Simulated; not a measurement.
**The antisite Sn_Ba in BaSnF6 (R-3) at charge 0**

One charge state (0) of a antisite in BaSnF6 (R-3), run in a cell of 64 host atoms with 1 Ba taken out and 1 Sn put in.

Method: plane-wave PAW DFT, PBEsol and LDA; relaxation and single points of a defect supercell.

### Step 1. Set-up

The cell holds 64 atoms: 7 Ba, 9 Sn and 48 F. Cell: a = 9.874 Å, b = 9.874 Å, c = 9.874 Å, α = 97.5°, β = 97.5°, γ = 97.5°. It derives from BaSnF6 (space group R-3). Nearest the centre at fractional (0.500, 0.500, 0.500): Sn57 at 0.00 Å, F28 at 2.79 Å, F21 at 2.79 Å, F15 at 2.79 Å, F48 at 2.79 Å, F51 at 2.79 Å, F38 at 2.79 Å, F59 at 2.90 Å.

Coordinates:

```xyz
64
Lattice="7.4210 4.2845 4.9054 -7.4210 4.2845 4.9054 0.0000 -8.5691 4.9054" Properties=species:S:1:pos:R:3 pbc="T T T"
Ba    0.0000    0.0000    0.0000
Sn    0.0000    0.0000    3.6791
F     0.3280   -1.5173    2.4463
F     1.1500    1.0427    2.4463
F     1.4780   -0.4746    4.9118
F    -1.1500   -1.0427    4.9118
F    -0.3280    1.5173    4.9118
F    -1.4780    0.4746    2.4463
Ba    0.0000   -4.2845    2.4527
Sn    0.0000   -4.2845    6.1318
F     0.3280   -5.8018    4.8990
F     1.1500   -3.2418    4.8990
F     1.4780   -4.7591    7.3646
F    -1.1500   -5.3272    7.3646
F    -0.3280   -2.7673    7.3646
F    -1.4780   -3.8100    4.8990
Ba   -3.7105    2.1423    2.4527
Sn   -3.7105    2.1423    6.1318
F    -3.3825    0.6250    4.8990
F    -2.5605    3.1850    4.8990
F    -2.2325    1.6677    7.3646
F    -4.8605    1.0996    7.3646
F    -4.0385    3.6596    7.3646
F    -5.1885    2.6168    4.8990
Ba   -3.7105   -2.1423    4.9054
Sn   -3.7105   -2.1423    8.5845
F    -3.3825   -3.6596    7.3518
F    -2.5605   -1.0996    7.3518
F    -2.2325   -2.6168    9.8173
F    -4.8605   -3.1850    9.8173
F    -4.0385   -0.6250    9.8173
F    -5.1885   -1.6677    7.3518
Ba    3.7105    2.1423    2.4527
Sn    3.7105    2.1423    6.1318
F     4.0385    0.6250    4.8990
F     4.8605    3.1850    4.8990
F     5.1885    1.6677    7.3646
F     2.5605    1.0996    7.3646
F     3.3825    3.6596    7.3646
F     2.2325    2.6168    4.8990
Ba    3.7105   -2.1423    4.9054
Sn    3.7105   -2.1423    8.5845
F     4.0385   -3.6596    7.3518
F     4.8605   -1.0996    7.3518
F     5.1885   -2.6168    9.8173
F     2.5605   -3.1850    9.8173
F     3.3825   -0.6250    9.8173
F     2.2325   -1.6677    7.3518
Ba    0.0000    4.2845    4.9054
Sn    0.0000    4.2845    8.5845
F     0.3280    2.7673    7.3518
F     1.1500    5.3272    7.3518
F     1.4780    3.8100    9.8173
F    -1.1500    3.2418    9.8173
F    -0.3280    5.8018    9.8173
F    -1.4780    4.7591    7.3518
Sn    0.0000    0.0000    7.3582
Sn    0.0000    0.0000   11.0372
F     0.3280   -1.5173    9.8045
F     1.1500    1.0427    9.8045
F     1.4780   -0.4746   12.2700
F    -1.1500   -1.0427   12.2700
F    -0.3280    1.5173   12.2700
F    -1.4780    0.4746    9.8045
```

Screening for the image-charge correction: ε∞ = (2.44, 2.44, 2.55), ε0 = (10.54, 10.54, 10.08), from a response run on this crystal (DFPT, PBEsol) at that run's own cell.

The cell's shortest repeat is 9.9 Å.

### Step 2. Relaxing the atoms, PBEsol

Each atom starts 0.05 Å or so off its site in a random direction: a symmetric start keeps its symmetry, and would miss off-centre moves and Jahn–Teller distortions. Forces are taken at one point at (¼, ¼, ¼).

File q0.relax/input.yaml:

```yaml
crystal:
  lattice:
    - [3.71051528, 2.14226698, 2.45272063]
    - [-3.71051528, 2.14226698, 2.45272063]
    - [0.0, -4.28453401, 2.45272058]
  atoms:
    - { symbol: Ba, position: [0.0, 0.0, 0.0] }
    - { symbol: Sn, position: [0.5, 0.5, 0.5] }
    - { symbol: F, position: [0.25862019, 0.17021854, 0.56854978] }
    - { symbol: F, position: [0.56854978, 0.25862019, 0.17021854] }
    - { symbol: F, position: [0.82978146, 0.43145022, 0.74137981] }
    - { symbol: F, position: [0.43145022, 0.74137981, 0.82978146] }
    - { symbol: F, position: [0.74137981, 0.82978146, 0.43145022] }
    - { symbol: F, position: [0.17021854, 0.56854978, 0.25862019] }
  supercell: [2, 2, 2]
  defects: [{ substitution: { at: 56, symbol: Sn } }]
basis:
  ecutwfc: 420
  xc_grid: 2
hamiltonian:
  xc: pbesol
kpoints:
  mp_grid: { grid: [1, 1, 1], shift: [0.25, 0.25, 0.25] }
scf:
  occupations: { method: fixed }
  max_iter: 60
output:
  forces: true
  charged_corrections:
    epsilon: [2.44, 2.44, 2.55]
    static_epsilon: [10.54, 10.54, 10.08]
relax:
  f_tol: 0.02
  max_steps: 80
  random_displacement: { amplitude: 0.05, seed: 9209 }
checkpoint:
  write: "../q0.relax.run"
  compress: false
  write_wavefunctions: true
  write_every: 100000
```

The run is started by

```console
dft run input.yaml --threads 4 --pin off --max-ram 7536MiB --backend cpu --events-out ev --progress --plain --runs-dir out
```

Numbers of over 12 decimals in the logs are rounded to 6 here.

The log of the run:

```text
[... repeated set-up lines and file paths are left out, and long positions are rounded to six places ...]
Engine: dft, aarch64-unknown-linux-gnu
Pseudopotentials: kind: paw
Pseudopotential: Ba, paw, valence charge 10, recommended cutoff 420 eV (normal), Ba.paw
Pseudopotential: Sn, paw, valence charge 14, recommended cutoff 420 eV (normal), Sn.paw
Pseudopotential: F, paw, valence charge 7, recommended cutoff 420 eV (normal), F.paw
Functional definition: PBEsol
  exchange = pbesol_x
  correlation = pbesol_c
Crystal: 64 atoms, lattice volume = 935.830 Å³
Basis set: ecut = 420 eV, 18341 PW (Γ), exchange–correlation on 144×144×144 points (8 copies of the dense FFT grid, shifted against one another)
Bands: 330, of which v1, the nominal top of the filled ones, is band 266 counted from 1 (265 counted from 0)
Symmetry: 1 space group operations
k-points: 1
Non-local potential: Ba, projectors of the file, l = 0: 3, l = 1: 2, l = 2: 2, l = 3: 2
Non-local potential: Sn, projectors of the file, l = 0: 2, l = 1: 2, l = 2: 2, l = 3: 2
Non-local potential: F, projectors of the file, l = 0: 2, l = 1: 2, l = 2: 1
PAW form: soft (Blöchl's): semilocal exchange-correlation on the pseudo side does not see the compensation charge
PAW frozen core: Ba, regenerated for the run's functional, and the local potential with it (the file was generated under x = pbe(κ = 0.804, μ = 0.219515), c = pbe(β = 0.066725))
PAW frozen core: Sn, regenerated for the run's functional, and the local potential with it (the file was generated under x = pbe(κ = 0.804, μ = 0.219515), c = pbe(β = 0.066725))
PAW frozen core: F, regenerated for the run's functional, and the local potential with it (the file was generated under x = pbe(κ = 0.804, μ = 0.219515), c = pbe(β = 0.066725))
PAW one-centre angular grid: Ba, 194 points (default); XC on 64 Gauss nodes
PAW one-centre angular grid: Sn, 590 points (default); XC on 64 Gauss nodes
PAW one-centre angular grid: F, 110 points (default); XC on 64 Gauss nodes
Initial density: superposition of atomic densities (neutral atoms: chi_scale 0, normalization atom), corrected by the library's trained network
Initial wavefunctions: pseudopotential atomic-orbital guess
Functional: x = pbesol(κ = 0.804, μ = 0.123457), c = pbesol(β = 0.046)
SCF iter   1: F=—  HF=-133064.594505 eV  |F-HF|=—  |Δ(HF+E_count)|=         —  Δρ=1.46e-2  dr2=1.30e0  ethr=1.77e-3  ⟨swp⟩=4.0  Hψ=1170  notcnv=0  defer=61
preconditioner: auto → Resta (q_TF=auto, 2.483 Å⁻¹)  ε∞=3.3  [insulator: Δε(μ)=4.991 eV  Ē_g=18.368 eV  n_scr=230 (ndim 8)  ℏωp=28.0 eV  f_vac=0.066  ε∞_Penn≈3.3]
SCF iter   2: F=—  HF=-133064.231074 eV  |F-HF|=—  |Δ(HF+E_count)|=   3.63e-1  Δρ=2.72e-3  dr2=2.72e-2  ethr=2.44e-4  ⟨swp⟩=3.0  Hψ=569  notcnv=0  defer=61
SCF iter   3: F=—  HF=-133064.226425 eV  |F-HF|=—  |Δ(HF+E_count)|=   4.65e-3  Δρ=8.90e-4  dr2=5.87e-3  ethr=5.11e-6  ⟨swp⟩=2.0  Hψ=504  notcnv=0  defer=62
SCF iter   4: F=—  HF=-133064.228170 eV  |F-HF|=—  |Δ(HF+E_count)|=   1.75e-3  Δρ=2.90e-4  dr2=6.22e-4  ethr=1.10e-6  ⟨swp⟩=2.0  Hψ=480  notcnv=0  defer=62
SCF iter   5: F=—  HF=-133064.228311 eV  |F-HF|=—  |Δ(HF+E_count)|=   1.41e-4  Δρ=1.40e-4  dr2=1.20e-4  ethr=1.17e-7  ⟨swp⟩=2.0  Hψ=589  notcnv=0  defer=62
SCF iter   6: F=-133064.228323 eV  HF=-133064.228318 eV  |F-HF|=5.36e-6  |Δ(HF+E_count)|=   6.69e-6  Δρ=2.50e-5  dr2=4.51e-6  ethr=1.88e-9  ⟨swp⟩=3.0  Hψ=1397  notcnv=0
SCF 1 converged in 6 iterations: F = -133064.228323 eV  dr2 = 4.51e-6
  greatest PAW one-centre occupation: 0.998 electrons in one spin orbital (limit 2), on the Sn atom at site 17 (counted from 0), in its partial waves of l = 2
relax step   1: F+E_penalty+E_count = -133064.22832299 eV  Δ(F+E_penalty+E_count) = +0.000e0 eV  max|allowed force component| = 1.985e0 eV/Å  Δτ_max = 0.0000 Å  (6 SCF iters, dr2 threshold 1.00e-5 eV, accepted)
[... the SCF cycles and remarks between the steps are left out from here to the last step ...]
relax step   2: F+E_penalty+E_count = -133064.69586001 eV  Δ(F+E_penalty+E_count) = -4.675e-1 eV  max|allowed force component| = 7.767e-1 eV/Å  Δτ_max = 0.1948 Å  (7 SCF iters, dr2 threshold 1.00e-4 eV, accepted)
relax step   3: F+E_penalty+E_count = -133064.96393805 eV  Δ(F+E_penalty+E_count) = -2.681e-1 eV  max|allowed force component| = 3.792e-1 eV/Å  Δτ_max = 0.2000 Å  (6 SCF iters, dr2 threshold 3.77e-5 eV, accepted)
relax step   4: F+E_penalty+E_count = -133065.11763333 eV  Δ(F+E_penalty+E_count) = -1.537e-1 eV  max|allowed force component| = 2.154e-1 eV/Å  Δτ_max = 0.2000 Å  (7 SCF iters, dr2 threshold 2.20e-5 eV, accepted)
relax step   5: F+E_penalty+E_count = -133065.13646796 eV  Δ(F+E_penalty+E_count) = -1.883e-2 eV  max|allowed force component| = 2.266e-1 eV/Å  Δτ_max = 0.2000 Å  (7 SCF iters, dr2 threshold 1.11e-5 eV, accepted)
relax step   6: F+E_penalty+E_count = -133065.17625439 eV  Δ(F+E_penalty+E_count) = -3.979e-2 eV  max|allowed force component| = 7.517e-2 eV/Å  Δτ_max = 0.0962 Å  (6 SCF iters, dr2 threshold 1.66e-5 eV, accepted)
relax step   7: F+E_penalty+E_count = -133065.18120674 eV  Δ(F+E_penalty+E_count) = -4.952e-3 eV  max|allowed force component| = 5.233e-2 eV/Å  Δτ_max = 0.0320 Å  (7 SCF iters, dr2 threshold 6.22e-7 eV, accepted)
SCF iter   1: F=—  HF=-133065.182721 eV  |F-HF|=—  |Δ(HF+E_count)|=         —  Δρ=1.03e-3  dr2=4.33e-3  ethr=7.80e-6  ⟨swp⟩=5.0  Hψ=723  notcnv=0  defer=62
SCF iter   2: F=—  HF=-133065.181509 eV  |F-HF|=—  |Δ(HF+E_count)|=   1.21e-3  Δρ=4.46e-4  dr2=6.85e-4  ethr=8.13e-7  ⟨swp⟩=2.0  Hψ=603  notcnv=0  defer=61
SCF iter   3: F=—  HF=-133065.181376 eV  |F-HF|=—  |Δ(HF+E_count)|=   1.33e-4  Δρ=1.03e-4  dr2=5.71e-5  ethr=1.29e-7  ⟨swp⟩=2.0  Hψ=524  notcnv=0  defer=56
SCF iter   4: F=—  HF=-133065.181794 eV  |F-HF|=—  |Δ(HF+E_count)|=   4.18e-4  Δρ=4.58e-5  dr2=1.28e-5  ethr=1.07e-8  ⟨swp⟩=2.0  Hψ=527  notcnv=0  defer=56
SCF iter   5: F=—  HF=-133065.181793 eV  |F-HF|=—  |Δ(HF+E_count)|=   7.97e-7  Δρ=9.61e-6  dr2=1.12e-6  ethr=2.41e-9  ⟨swp⟩=2.0  Hψ=520  notcnv=0  defer=56
SCF iter   6: F=—  HF=-133065.181793 eV  |F-HF|=—  |Δ(HF+E_count)|=   1.75e-7  Δρ=4.54e-6  dr2=1.38e-7  ethr=2.10e-10  ⟨swp⟩=2.0  Hψ=520  notcnv=0  defer=56
SCF iter   7: F=-133065.181793 eV  HF=-133065.181793 eV  |F-HF|=6.87e-9  |Δ(HF+E_count)|=   2.85e-8  Δρ=2.40e-6  dr2=3.40e-8  ethr=1.88e-11  ⟨swp⟩=4.0  Hψ=1011  notcnv=0
SCF 8 converged in 7 iterations: F = -133065.181793 eV  dr2 = 3.40e-8
relax step   8: F+E_penalty+E_count = -133065.18179296 eV  Δ(F+E_penalty+E_count) = -5.862e-4 eV  max|allowed force component| = 1.018e-2 eV/Å  Δτ_max = 0.0189 Å  (7 SCF iters, accepted)
NSCF: frozen V_eff on 1 k-points
the band table was solved once a step of the walk had ended and its energy, with any forces and stress, was formed, with the checks that follow a solve (1472 applications of the Hamiltonian). They found nothing against the state; [...]
SCF converged after 7 iterations
Free energy (F): -133065.181793 eV
Harris-Foulkes:  -133065.181793 eV  (|F-HF|=6.87e-9)
Internal energy: -133065.181793 eV  (E = F + TS)
E sigma→0 (E₀):  -133065.181793 eV
Fermi energy:    4.088954 eV
--- Per-component energies (eV) ---
  E_band       = -2948.775050
  E_kinetic    = 12765.342899
  E_local      = -40930.937051  (includes V_loc(G=0)·N_el)
  E_nonlocal   = 3698.969497
  E_hartree    = 17466.675687
  E_xc         = -8323.719223
  E_vxc        = -6654.625568  (∫ρ·V_xc dr)
  E_paw        = -81961.769565  (= ΣΔE_a)
  E_vpaw       = -6760.976205  (= ΣTr[D̂ρ^β])
  E_aug_tail   = 0.097237  (compensation charges beyond the density's cutoff)
  E_ewald      = -35785.502111
  E_core_change = 5.660836  (= ΣΔE_core)
  E_smearing   = -0.000000  (= −TS)
  E_closure    = 0.000000  (closes the sum)
  Σ components = -133065.181793   (vs F -133065.181793, Δ=0.00e0)
--- Forces (eV/Å), atoms counted from 1 ---
  atom   1  Ba     0.00017674    -0.00322175    -0.00288321
  atom   2  Sn    -0.00239350     0.00192396    -0.00801097
  [... 12 atoms left out ...]
  atom  15  F     -0.00092050    -0.00148731     0.00191186
  [... 5 atoms left out ...]
  atom  21  F      0.00187751    -0.00176726    -0.00150222
  [... 6 atoms left out ...]
  atom  28  F      0.00211715     0.00094753    -0.00341547
  [... 9 atoms left out ...]
  atom  38  F     -0.00102544    -0.00201836    -0.00136813
  [... 9 atoms left out ...]
  atom  48  F     -0.00436753     0.00521217    -0.00161403
  [... 2 atoms left out ...]
  atom  51  F      0.00103391    -0.00172560    -0.00282561
  [... 5 atoms left out ...]
  atom  57  Sn     0.00477165    -0.00145435     0.00844663
  [... 1 atom left out ...]
  atom  59  F      0.00175892    -0.00248748    -0.00951505
  atom  60  F      0.00078647    -0.00166490    -0.00137840
  [... 3 atoms left out ...]
  atom  64  F     -0.00469864     0.00000525    -0.00541597
  max |Σ_I F_I| component: 6.28e-5 eV/Å
--- Band table (eV) ---
  k-point 0: bands = ["-19.7588", "-19.7316", "-19.7242", "-19.7137", [... 322 left out ...] "14.9419", "14.9714", "14.9992", "15.0800"]
--- Relaxed structure (8 steps of the walk, 8 accepted, 0 SCFs on fresh bases) ---
  F+E_penalty+E_count = -133065.18179296 eV   max|allowed force component| = 1.018e-2 eV/Å
  atoms:
    - { symbol: Ba, position: [0.000744, -0.003155, 0.001257] }
    - { symbol: Sn, position: [0.250015, 0.257345, 0.250180] }
    [... 12 atoms left out ...]
    - { symbol: F, position: [0.372268, 0.407597, 0.695581] }
    [... 5 atoms left out ...]
    - { symbol: F, position: [0.417487, 0.723747, 0.368097] }
    [... 6 atoms left out ...]
    - { symbol: F, position: [0.278736, 0.630289, 0.583142] }
    [... 9 atoms left out ...]
    - { symbol: F, position: [0.704516, 0.368297, 0.418343] }
    [... 9 atoms left out ...]
    - { symbol: F, position: [0.586589, 0.288545, 0.632303] }
    [... 2 atoms left out ...]
    - { symbol: F, position: [0.630996, 0.581734, 0.276339] }
    [... 5 atoms left out ...]
    - { symbol: Sn, position: [0.513827, 0.457272, 0.523269] }
    [... 1 atom left out ...]
    - { symbol: F, position: [0.625967, 0.577090, 0.770817] }
    - { symbol: F, position: [0.787253, 0.628595, 0.582218] }
    [... 3 atoms left out ...]
    - { symbol: F, position: [0.587241, 0.794219, 0.632570] }
```

Wall time 2.1 min (4 threads of Arm Neoverse V1, shared host); peak memory 2 GiB.

Step by step:

```
step  energy less that of the first step (eV)  largest force component (eV/Å)
   1                                   0.0000                          1.9846
   2                                  -0.4675                          0.7767
   3                                  -0.7356                          0.3792
   4                                  -0.8893                          0.2154
   5                                  -0.9081                          0.2266
   6                                  -0.9479                          0.0752
   7                                  -0.9529                          0.0523
   8                                  -0.9535                          0.0102
```

The atoms that moved most (Å, from the sites as typed, ahead of the random displacement, the mean shift of all atoms taken out):

```csv
atom,dx,dy,dz,length
Sn57,0.415,-0.326,-0.026,0.529
F5,-0.132,0.005,0.180,0.224
F15,0.062,0.145,-0.125,0.201
F59,0.030,0.064,-0.120,0.139
F38,-0.070,-0.091,-0.048,0.124
F7,-0.065,0.076,-0.064,0.119
F14,-0.001,0.117,0.022,0.119
Ba41,0.085,-0.050,-0.065,0.118
```

The largest force component ends at 0.0102 eV/Å, within the tolerance of 0.02 eV/Å. The energy fell by 0.95 eV, counted from the randomly displaced start.

Neighbours of Sn57 at the end:

```csv
atom,distance (Å)
F48,2.242
F15,2.397
F5,2.430
F38,2.468
F59,2.609
F60,2.939
F6,3.047
F28,3.127
F51,3.152
```

(Continued in part 2 of 2.)

[Logs are printed without paths, hosts, clocks, repeated set-up lines and the standing remarks that a program may print on its own settings, such as how far it seeks lower states.]

[Hosts, paths, dates, database ids (printed as entryN), source tags and the programs' standing remarks are cut or masked in the printed files.]

[A defect's name tells the site on which it was built; relaxed atoms can leave that site.]

[For some hosts the program warned that the k-mesh of the response run may be too coarse for force constants and the static dielectric constant; such warnings are not shown here.]
